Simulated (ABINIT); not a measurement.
# A GW chain in ABINIT: MoSe2 (P6_3/mmc), part 2 of 2

Aim: the G0W0 gap of MoSe2 (P6_3/mmc) on PBE, step by step.

ABINIT 10.8.3; PBE and many-body steps on it, plane waves. Known limits of the many-body steps: not at the basis limit; no spin-orbit coupling; coarse k mesh.

So far. Step 2 (Ground state): The gap is indirect, with the least direct gap 0.48 eV higher. Step 3 (Empty states on the mesh, 3×3×1 mesh, 225 bands): On this mesh the gap is 0.893 eV.

The database entry behind the starting cell has ideal inner coordinates that were not refined, so it need not match the best structure at ambient conditions.

## Step 4: Screening, 3×3×1 mesh, 205 bands, screening to 130.6 eV

The RPA dielectric matrix is built and inverted for each q.

This step: RPA screening on PBE, plane waves, norm-conserving pseudopotentials.

run.abi reads:

```
acell 3*1.0 Angstrom
rprim 
  3.287999999975 0.000000000006 0.000000000000
  -1.643999999993 2.847491527619 0.000000000000
  0.000000000000 0.000000000000 12.900000000000
ntypat 2
znucl 42 34
natom 6
typat 1 1 2 2 2 2
xred 
  0.333333333333 0.666666666667 0.250000000000
  0.666666666667 0.333333333333 0.750000000000
  0.333333333333 0.666666666667 0.625000000000
  0.666666666667 0.333333333333 0.125000000000
  0.333333333333 0.666666666667 0.875000000000
  0.666666666667 0.333333333333 0.375000000000
pp_dirpath "pseudos"
pseudos "Mo.upf, Se.upf"
ecut 48
ngkpt 3 3 1
nshiftk 1
shiftk 0 0 0
kptopt 1
chksymbreak 0
istwfk *1
occopt 1
irdwfk 1
optdriver 3
nband 205
ecuteps 4.8
inclvkb 2
awtr 1
symchi 1
indata_prefix "in"
outdata_prefix "out"
tmpdata_prefix "tmp"
```

On the command line:

```
$ OMP_NUM_THREADS=1 mpirun -n 8 abinit run.abi > log
```

Numbers of over 12 decimals in the logs are rounded to 6 here.

The program printed:

```text
.Version 10.8.3 of ABINIT. v10.8.2 released Aug 2026.

 Symmetries : space group P6_3/m m c (#194); Bravais hP (primitive hexag.)
[... echo of the input left out ...]
== DATASET  1 ==================================================================
-   mpi_nproc: 8, omp_nthreads: 1 (-1 if OMP is not activated)

--- !DatasetInfo
iteration_state: {dtset: 1, }
dimensions: {natom: 6, nkpt: 3, mband: 205, nsppol: 1, nspinor: 1, nspden: 1, mpw: 12966, }
cutoff_energies: {ecut:  48.0, pawecutdg:  -1.0, }
electrons: {nelect:   1.24000000E+02, charge:   0.00000000E+00, occopt:   1.00000000E+00, tsmear:   1.00000000E-02, }

 SCREENING: Calculation of the susceptibility and dielectric matrices

 Based on a program developped by R.W. Godby, V. Olevano, G. Onida, and L. Reining.
 Incorporated in ABINIT by V. Olevano, G.-M. Rignanese, and M. Torrent.
.Using double precision arithmetic ; gwpc =  8

[... cell and pseudopotentials left out ...]
--------------------------------------------------------------------------------

 ==== K-mesh for the wavefunctions ====
 Number of points in the irreducible wedge :     3
[... list of points left out ...]
 Together with 24 symmetry operations and time-reversal symmetry
 yields     9 points in the full Brillouin Zone.

 ==== Q-mesh for the screening function ====
 Number of points in the irreducible wedge :     3
[... list of points left out ...]
 Together with 24 symmetry operations and time-reversal symmetry
 yields     9 points in the full Brillouin Zone.

 setmesh: FFT mesh size selected  =    24x   24x  108
          total number of points  =        62208

 vcoul_init : cutoff-mode = AUXILIARY_FUNCTION
 q-points for optical limit:   1
     1)      0.000010    0.000020    0.000030

- screening: taking advantage of time-reversal symmetry
- Maximum band index for partially occupied states nbvw = 62
- Remaining bands to be divided among processors   nbcw = 143
- Number of bands treated by each node ~17

 Number of electrons calculated from density =  124.0000; Expected =  124.0000
 average of density, n =  0.152139
 r_s =    1.1620
 omega_plasma =   37.6250 [eV]

 calculating chi0 at frequencies [eV] :
  1    0.000000E+00    0.000000E+00
  2    0.000000E+00    3.762497E+01

--------------------------------------------------------------------------------
  q-point number  1        q = ( 0.000000, 0.000000, 0.000000) [r.l.u.]
--------------------------------------------------------------------------------
[... chi0 elements left out ...]
 For q-point:  0.000010 0.000020 0.000030
  dielectric constant =  18.6180
  dielectric constant without local fields =  21.0224

  Average fulfillment of the sum rule on Im[epsilon] for q-point    1 :     41.43  [%]
[... wings left out ...]
  q-point number  2        q = ( 0.333333, 0.000000, 0.000000) [r.l.u.]
--------------------------------------------------------------------------------
[... chi0 elements left out ...]
  Average fulfillment of the sum rule on Im[epsilon] for q-point    2 :     39.59  [%]

 [... 1 further q-points ...]
```

It took 68 s on 8 MPI ranks of Arm Neoverse V1, shared host; peak memory 3.6 GiB.

This step gave:

```yaml
eps_infinity_with_local_fields_on_this_mesh_along_the_program_s_q_direction: 18.62
the_same_without_local_fields: 21.02
plasma_frequency: 37.62 eV
plane_waves_in_the_screening_matrix: 379
```

Local fields lower ε∞ by 11 %. On a Γ-centred mesh this coarse the value itself is usually too large, while a short band sum pulls it down.

## Step 5: Self-energy, 3×3×1 mesh, 205 bands, screening to 130.6 eV

The self-energy is evaluated for the states that the input lists, and the levels follow from it, in one-shot runs by the linearised quasiparticle equation.

This step: G0W0 on PBE, plane waves, norm-conserving pseudopotentials.

Changes to run.abi since step 4:

```diff
@@ -27,8 +27,17 @@
 irdwfk 1
-optdriver 3
+optdriver 4
 nband 205
+gwcalctyp 0
+ecutsigx 48
+symsigma 1
+nkptgw 2
+kptgw 
+  0.0000000000 0.0000000000 0.0000000000
+  0.3333333333 0.3333333333 0.0000000000
+bdgw 
+  61 64
+  61 64
 ecuteps 4.8
-inclvkb 2
-awtr 1
-symchi 1
+irdscr 1
+ppmodel 1
 indata_prefix "in"
```

The program printed:

```text
.Version 10.8.3 of ABINIT. v10.8.2 released Aug 2026.

 Symmetries : space group P6_3/m m c (#194); Bravais hP (primitive hexag.)
[... echo of the input left out ...]
== DATASET  1 ==================================================================
-   mpi_nproc: 8, omp_nthreads: 1 (-1 if OMP is not activated)

--- !DatasetInfo
iteration_state: {dtset: 1, }
dimensions: {natom: 6, nkpt: 3, mband: 205, nsppol: 1, nspinor: 1, nspden: 1, mpw: 12966, }
cutoff_energies: {ecut:  48.0, pawecutdg:  -1.0, }
electrons: {nelect:   1.24000000E+02, charge:   0.00000000E+00, occopt:   1.00000000E+00, tsmear:   1.00000000E-02, }

 SIGMA: Calculation of the GW corrections

 Based on a program developped by R.W. Godby, V. Olevano, G. Onida, and L. Reining.
 Incorporated in ABINIT by V. Olevano, G.-M. Rignanese, and M. Torrent.
.Using double precision arithmetic ; gwpc =  8

[... cell and pseudopotentials left out ...]
--------------------------------------------------------------------------------

 ==== K-mesh for the wavefunctions ====
 Number of points in the irreducible wedge :     3
[... list of points left out ...]
 Together with 24 symmetry operations and time-reversal symmetry
 yields     9 points in the full Brillouin Zone.

 ==== Q-mesh for screening function ====
 Number of points in the irreducible wedge :     3
[... list of points left out ...]
 Together with 24 symmetry operations and time-reversal symmetry
 yields     9 points in the full Brillouin Zone.

 vcoul_init : cutoff-mode = AUXILIARY_FUNCTION
 q-points for optical limit:   1
     1)      0.000010    0.000020    0.000030
 setmesh: FFT mesh size selected  =    36x   36x  160
          total number of points  =       207360

 Number of electrons calculated from density =  124.0000; Expected =  124.0000
 average of density, n =  0.152139
 r_s =    1.1620
 omega_plasma =   37.6250 [eV]

 === KS Band Gaps ===
  >>>> For spin  1
   Minimum direct gap =   1.3759 [eV], located at k-point      :   0.3333  0.3333  0.0000
   Fundamental gap    =   0.8933 [eV], Top of valence bands at :   0.0000  0.0000  0.0000
                                       Bottom of conduction at :   0.3333  0.3333  0.0000
 SIGMA fundamental parameters:
 PLASMON POLE MODEL  1
 number of plane-waves for SigmaX                12965
 number of plane-waves for SigmaC and W            379
 number of plane-waves for wavefunctions         12965
 number of bands                                   205
 number of independent spin polarizations            1
 number of spinorial components                      1
 number of k-points in IBZ                           3
 number of q-points in IBZ                           3
 number of symmetry operations                      24
 number of k-points in BZ                            9
 number of q-points in BZ                            9
 number of frequencies for dSigma/dE                 9
 frequency step for dSigma/dE [eV]                0.25
 number of omega for Sigma on real axis              0
 max omega for Sigma on real axis  [eV]           0.00
 zcut for avoiding poles [eV]                     0.10

 EPSILON^-1 parameters (SCR file):
 dimension of the eps^-1 matrix on file            379
 dimension of the eps^-1 matrix used               379
 number of plane-waves for wavefunctions         12965
 number of bands                                   205
 number of q-points in IBZ                           3
 number of frequencies                               2
 number of real frequencies                          1
 number of imag frequencies                          1

 matrix elements of self-energy operator (all in [eV])

 Perturbative Calculation

--- !SelfEnergy_ee
iteration_state: {dtset: 1, }
kpoint     : [   0.000,    0.000,    0.000, ]
spin       : 1
KS_gap     :    2.414
QP_gap     :    2.872
Delta_QP_KS:    0.457
data: !SigmaeeData |
     Band     E0 <VxcDFT>   SigX SigC(E0)      Z dSigC/dE  Sig(E)    E-E0       E
       61   8.363 -14.845 -17.268   2.204   0.800  -0.250 -15.020  -0.175   8.188
       62   9.239 -16.940 -17.760   1.115   0.785  -0.274 -16.709   0.231   9.470
       63  11.653 -16.438 -11.846  -3.726   0.794  -0.260 -15.750   0.688  12.341
       64  11.653 -16.438 -11.846  -3.726   0.794  -0.260 -15.750   0.688  12.341

--- !SelfEnergy_ee
iteration_state: {dtset: 1, }
kpoint     : [   0.333,    0.333,    0.000, ]
spin       : 1
KS_gap     :    1.376
QP_gap     :    1.948
Delta_QP_KS:    0.572
data: !SigmaeeData |
     Band     E0 <VxcDFT>   SigX SigC(E0)      Z dSigC/dE  Sig(E)    E-E0       E
       61   8.583 -16.294 -17.494   1.414   0.784  -0.275 -16.126   0.168   8.751
       62   8.756 -16.800 -17.932   1.413   0.783  -0.276 -16.580   0.220   8.976
       63  10.132 -17.558 -12.754  -3.787   0.778  -0.285 -16.766   0.792  10.924
       64  10.132 -17.558 -12.754  -3.787   0.778  -0.285 -16.766   0.792  10.924

== END DATASET(S) ==============================================================
================================================================================

 -outvars: echo values of variables after computation  --------
           etotal      0.0000000000E+00
            nband         205
             nkpt           3
          spgroup         194
 [... the other variables as echoed above ...]

 Calculation completed.
```

It took 13 s on 8 MPI ranks; peak memory 2 GiB; 1.7 min of CPU time.

This step gave:

| Quantity | Value |
| --- | --- |
| G0W0 gap on the points computed | 1.454 eV |
| starting gap on the mesh | 0.8933 eV |
| k of the valence top | 0, 0, 0 |
| k of the conduction bottom | 0.3333, 0.3333, 0 |
| Z at the valence top | 0.785 |
| Z at the conduction bottom | 0.778 |
| least direct G0W0 gap on the computed points | 1.948 eV |

The gap on the mesh goes from 0.89 eV to 1.45 eV, a correction of +0.56 eV.

Limits: finite bands, cutoff and mesh; no spin-orbit coupling; coarse k mesh. v1 is the top filled band, c1 the lowest empty one. The levels before and after the correction (eV, zero at the valence-band top of each column):

```
           conduction bottom  valence top
Kohn-Sham               0.89         0.00
     G0W0               1.45         0.00
```

```
                           level  energy (eV)
Kohn-Sham                   Γ v2       -0.875
Kohn-Sham                   Γ v1        0.000
Kohn-Sham                Γ c1-c2        2.414
Kohn-Sham     (0.333 0.333 0) v2       -0.656
Kohn-Sham     (0.333 0.333 0) v1       -0.482
Kohn-Sham  (0.333 0.333 0) c1-c2        0.893
     G0W0                   Γ v2       -1.282
     G0W0                   Γ v1        0.000
     G0W0                Γ c1-c2        2.871
     G0W0     (0.333 0.333 0) v2       -0.719
     G0W0     (0.333 0.333 0) v1       -0.494
     G0W0  (0.333 0.333 0) c1-c2        1.454
```

## Step 6: Where the time went

Times are wall times on the hardware named with each run, good to a factor of about two.

```
                    step     time  share  memory (GiB)
            ground state  2.1 min   40 %           1.2
empty states on the mesh  1.7 min   34 %           0.4
               screening     68 s   22 %           3.6
             self-energy     13 s    4 %             2
```

## Step 7: What came out

- PBE gap: 0.89 eV, indirect
- G0W0 gap on the mesh: 1.45 eV
- GW settings: 3×3×1 mesh, 205 bands, screening to 130.6 eV, Godby-Needs plasmon pole
- known limits: not at the basis limit; no spin-orbit coupling; coarse k mesh

**Reading.** G0W0 moves the gap on the mesh from 0.89 eV to 1.45 eV (+0.56 eV), with Z of 0.79 and 0.78 at the edges. Local fields lower the RPA ε∞ on this mesh from 21.02 to 18.62; a Γ-centred mesh this coarse tends to raise both, most where the direct gap is narrow, while a short band sum lowers them. Only 2 of the mesh's irreducible points were corrected, so a valley elsewhere could overtake. Bands and cutoff are finite, so the gap is not at the basis limit. The miss can reach some tenths of an eV and take either sign; the mesh is an error of its own. In the G0W0 run levels were corrected at 2 k points alone, so a gap called «on the mesh» is the least over those, and an edge elsewhere would be missed. The 3×3×1 mesh is coarse for this cell, which bears on the long-range parts of exchange and screening. The many-body steps are scalar-relativistic: spin-orbit coupling is not in them.

[Paths, hosts, dates, memory and timing lines, banners, echoed tables and standing remarks are left out of the program output.]

[Logs are printed without paths, hosts, clocks, repeated set-up lines and the standing remarks that a program may print on its own settings, such as how far it seeks lower states.]

[Runs of the session that timed out or met a known fault of the program may be left out.]

[Hosts, paths, dates, database ids (printed as entryN), source tags and the programs' standing remarks are cut or masked in the printed files.]

[G0W0 gaps are taken among the corrected bands and points alone; a level outside them can change the order at an edge.]

[Where the unnamed code stands beside ABINIT at settings called matched, ABINIT's density can come from a denser mesh and the files from another edition; pairs whose starting gaps differed by over 0.03 eV were left out, so agreement reads better than it is.]
